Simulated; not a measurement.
# Cost against accuracy in the optics of WSeS (model structure)

Aim: to see which settings the spectrum of WSeS (model structure) depends on, and what each costs. The structure is a model built here, which may or may not match a known phase.

Program: an electronic-structure code. Level of theory: DFT, PBE, plane-wave PAW, default files, scalar-relativistic, independent-particle optical response without local fields. Results are calculated unless marked as measured.

Report form: the programs' logs are mostly left out.

### Step 1. The structure

The cell holds 3 atoms: 1 W, 1 Se and 1 S. Cell: a = 3.295 Å, b = 3.295 Å, c = 30.277 Å, α = 90.0°, β = 90.0°, γ = 120.0°. The S of the upper face replaced by Se in a single layer of WS2. Vacuum lies along c. The height across the vacuum is the one that the program set for its solve, not the one typed.

### Step 2. Relaxation

The structure was built or cut out here, so it is relaxed before any spectrum is computed.

This step: DFT, PBE, plane-wave PAW, default files, scalar-relativistic, relaxation.

input.yaml reads:

```yaml
crystal:
  lattice:
    - [3.29540323, 0.0, 0.0]
    - [-1.64770161, 2.85390291, 0.0]
    - [0.0, 0.0, 19.125]
  atoms:
    - { symbol: W, position: [0.0, 0.0, 0.5] }
    - { symbol: Se, position: [0.33333333, 0.66666667, 0.58466425] }
    - { symbol: S, position: [0.33333333, 0.66666667, 0.41533575] }
  periodic: [true, true, false]
kpoints:
  mp_grid: { grid: [9, 9, 1] }
scf:
  occupations: { method: fermi_dirac, width: 0.05 }
hamiltonian:
  xc: pbe
  pseudopotentials: { kind: paw }
output:
  forces: true
  stress: true
relax:
  f_tol: 0.02
  max_steps: 50
  cell: {}
```

Started as:

```console
dft run input.yaml --threads 4 --pin off --max-ram 8192MiB --backend cpu --events-out ev --progress --plain --runs-dir out
```

It took 11 s on 4 threads of Arm Neoverse V2, shared host; peak memory 0.56 GiB.

With the open boundary the program solves in a cell lengthened to 30.3 Å along the normal; volumes below are of that cell.

The steps of the relaxation:

```csv
step,energy less that of the first step (eV),largest force component (eV/Å),volume (Å³)
1,0.0000,2.4902,284.75
2,-0.0758,1.6478,275.50
3,-0.1257,0.0878,278.00
4,-0.1262,0.0449,277.46
5,-0.1263,0.0049,277.28
6*,-0.1260,0.0048,277.28
```

Relaxation steps marked * repeat the geometry before them on a plane-wave basis chosen anew for their cell, so energy and pressure can jump there.

The run keeps the 6 symmetry operations that it works with, so distortions that break them were not tested.

```csv
cell as run,before,after,change
a (Å),3.295,3.252,-1.3 %
b (Å),3.295,3.252,-1.3 %
```

The atoms that moved most (Å, along periodic axes as changes of fractional coordinates times the final cell, across vacuum about the mean position):

```csv
atom,dx,dy,dz,length
W1,0.000,0.000,-0.059,0.059
Se2,0.000,0.000,0.035,0.035
S3,0.000,0.000,0.023,0.023
```

The relaxed structure:

```cif
data_structure
_symmetry_space_group_name_H-M 'P 1'
_symmetry_Int_Tables_number 1
_cell_length_a 3.2519
_cell_length_b 3.2519
_cell_length_c 30.2768
_cell_angle_alpha 90.000
_cell_angle_beta 90.000
_cell_angle_gamma 120.000
_cell_volume 277.28
loop_
_atom_site_label
_atom_site_type_symbol
_atom_site_fract_x
_atom_site_fract_y
_atom_site_fract_z
_atom_site_occupancy
W1 W 0.00000 0.00000 0.31390 1
Se2 Se 0.33333 0.66667 0.37048 1
S3 S 0.33333 0.66667 0.26312 1
```

The relaxation ends with a largest force component of 0.0048 eV/Å.

### Step 3. Spectrum

With the density converged, the vertical transitions are summed over the zone.

This step: DFT, PBE, plane-wave PAW, default files, scalar-relativistic, independent-particle optical response without local fields.

input.yaml reads:

```yaml
crystal:
  lattice:
    - [3.2518854072, -2.8e-09, 0.0]
    - [-1.6259427011, 2.8162153742, 0.0]
    - [0.0, 0.0, 30.276815125]
  atoms:
    - { symbol: W, position: [0.0, 0.0, 0.3139007477] }
    - { symbol: Se, position: [0.3333333333, 0.6666666667, 0.3704825065] }
    - { symbol: S, position: [0.3333333333, 0.6666666667, 0.2631239351] }
  periodic: [true, true, false]
kpoints:
  mp_grid: { grid: [9, 9, 1] }
scf:
  occupations: { method: fixed }
hamiltonian:
  xc: pbe
  pseudopotentials: { kind: paw }
output:
  optics:
    e_range: [0, 15]
    de: 0.05
    sigma: 0.1
    nscf_kmesh: { grid: [18, 18, 1] }
    bands: { spectra_wanted_up_to: 15 }
```

Run time: 63 s. Hardware: 4 threads; peak memory 1.4 GiB; 4.1 min of CPU time.

Numbers from this step:

| Quantity | Value |
| --- | --- |
| static polarisability along x | 7.146 Å |
| onset (0.5 % absorbance, or the direct gap if higher) | 1.699 eV |
| strongest absorbance peak | 4.020 eV |
| peak absorbance | 20.63 % |
| least direct gap on the mesh | 1.699 eV |
| bands summed | 69 |
| spectra valid up to | 21.88 eV |
| program's estimate of the k-sum error in Im epsilon | 0.11 % |
| electrons in the f-sum | 22.39 |

The absorbance of the free sheet, E ∥ x or y has structure finer than the step of the table below, so its rows give means over 0.5 eV, whole bins alone (the curve runs from 0 to 15 eV). Peaks (eV: height): 3.05: 20.3, 4.00: 20.6, 5.35: 17.9, 6.40: 18.9, 7.05: 18.1, 8.20: 11.2, 10.90: 14.9.

Table of absorbance of the free sheet, E ∥ x or y by photon energy; means over each step:

photon energy (eV), absorbance of the free sheet, E ∥ x or y (%) and a bar:
```
      1.0        0.0 
      1.5        0.5 #
      2.0        4.2 #######
      2.5       11.8 ###################
      3.0       17.2 ############################
      3.5       14.8 ########################
      4.0       18.5 ##############################
      4.5       16.5 ###########################
      5.0       13.8 ######################
      5.5       16.6 ###########################
      6.0       15.0 ########################
      6.5       16.3 ###########################
      7.0       14.9 ########################
      7.5        8.6 ##############
      8.0       10.5 #################
      8.5        9.1 ###############
      9.0       10.0 ################
      9.5       11.5 ###################
     10.0       12.2 ####################
     10.5       13.2 #####################
     11.0       13.8 ######################
     11.5       11.7 ###################
     12.0       10.5 #################
     12.5       10.8 ##################
     13.0        9.4 ###############
     13.5        7.8 #############
     14.0        7.9 #############
     14.5        7.3 ############
```

### Step 4. Settings drawn wide

A run with unusual but legal settings.

input.yaml, as its differences from that of step 3:

```diff
@@ -17,2 +17,3 @@
   pseudopotentials: { kind: paw }
+  hubbard: { sites: [{ species: W, l: d, u_eff: 1.0 }], double_counting: fll }
 output:
```

It took 72 s on 4 threads; peak memory 1.4 GiB.

This step gave:

```
static polarisability along x                         : 7.148 Å
onset (0.5 % absorbance, or the direct gap if higher) : 1.663 eV
strongest absorbance peak                             : 4.026 eV
peak absorbance                                       : 20.80 %
least direct gap on the mesh                          : 1.663 eV
spectra valid up to                                   : 21.89 eV
```

The absorbance of the free sheet has structure finer than the step of the table below, so its rows give means over 0.5 eV, whole bins alone (the curve runs from 0 to 15 eV). Peaks (eV: height): base run 3.05: 20.3, 4.00: 20.6, 5.35: 17.9, 6.40: 18.9, 7.05: 18.1, 8.20: 11.2, 10.90: 14.9; settings drawn wide 2.65: 17.7, 3.10: 20.2, 4.05: 20.7, 5.40: 18.1, 6.40: 18.8, 7.00: 18.1, 10.90: 15.0.

The runs together. Table of absorbance of the free sheet by photon energy; means over each step:

```csv
photon energy (eV),base run (%),settings drawn wide (%)
1.0,0,0
1.5,0.545,0.800
2.0,4.24,4.25
2.5,11.8,11.5
3.0,17.2,16.9
3.5,14.8,15.0
4.0,18.5,18.3
4.5,16.5,16.6
5.0,13.8,13.7
5.5,16.6,16.6
6.0,15.0,15.0
6.5,16.3,16.4
7.0,14.9,14.9
7.5,8.64,8.56
8.0,10.5,10.4
8.5,9.14,9.24
9.0,9.96,9.93
9.5,11.5,11.5
10.0,12.2,12.3
10.5,13.2,13.2
11.0,13.8,13.8
11.5,11.7,11.8
12.0,10.5,10.4
12.5,10.8,10.8
13.0,9.42,9.47
13.5,7.84,7.86
14.0,7.85,7.89
14.5,7.33,7.28
```

The static polarisability stays at 7.15 Å, the least direct gap goes from 1.70 to 1.66 eV, the onset goes from 1.70 to 1.66 eV and the strongest peak hardly moves (4.020 to 4.026 eV), at about the same cost.

### Step 5. Results

```yaml
static_polarisability_along_x: 7.15 Å
onset_0p5_absorbance_or_the_direct_gap_if_higher: 1.70 eV
strongest_absorbance_peak: 4.02 eV
peak_absorbance: 20.6 %
```

**Reading.** The static polarisability changes by under 1 % in “settings drawn wide”. Lines 0.1 eV wide carry a tail of absorption under the direct gap, past the threshold already at 1.61 eV. Excitons and phonon-assisted transitions are missing, and so are local fields; PBE gaps are as a rule too small, which pulls the onset down and the polarisability up. In the base run ε includes the program's bounded estimate of what the bands above those summed add. Spin-orbit coupling is left out although heavy atoms are present. In the base run the cell is 30.3 Å high, and the in-plane polarisability is (ε − 1) times that height over 4π; a run in another cell uses its own height.

[Logs are printed without paths, hosts, clocks, repeated set-up lines and the standing remarks that a program may print on its own settings, such as how far it seeks lower states.]

[Hosts, paths, dates, database ids (printed as entryN), source tags and the programs' standing remarks are cut or masked in the printed files.]
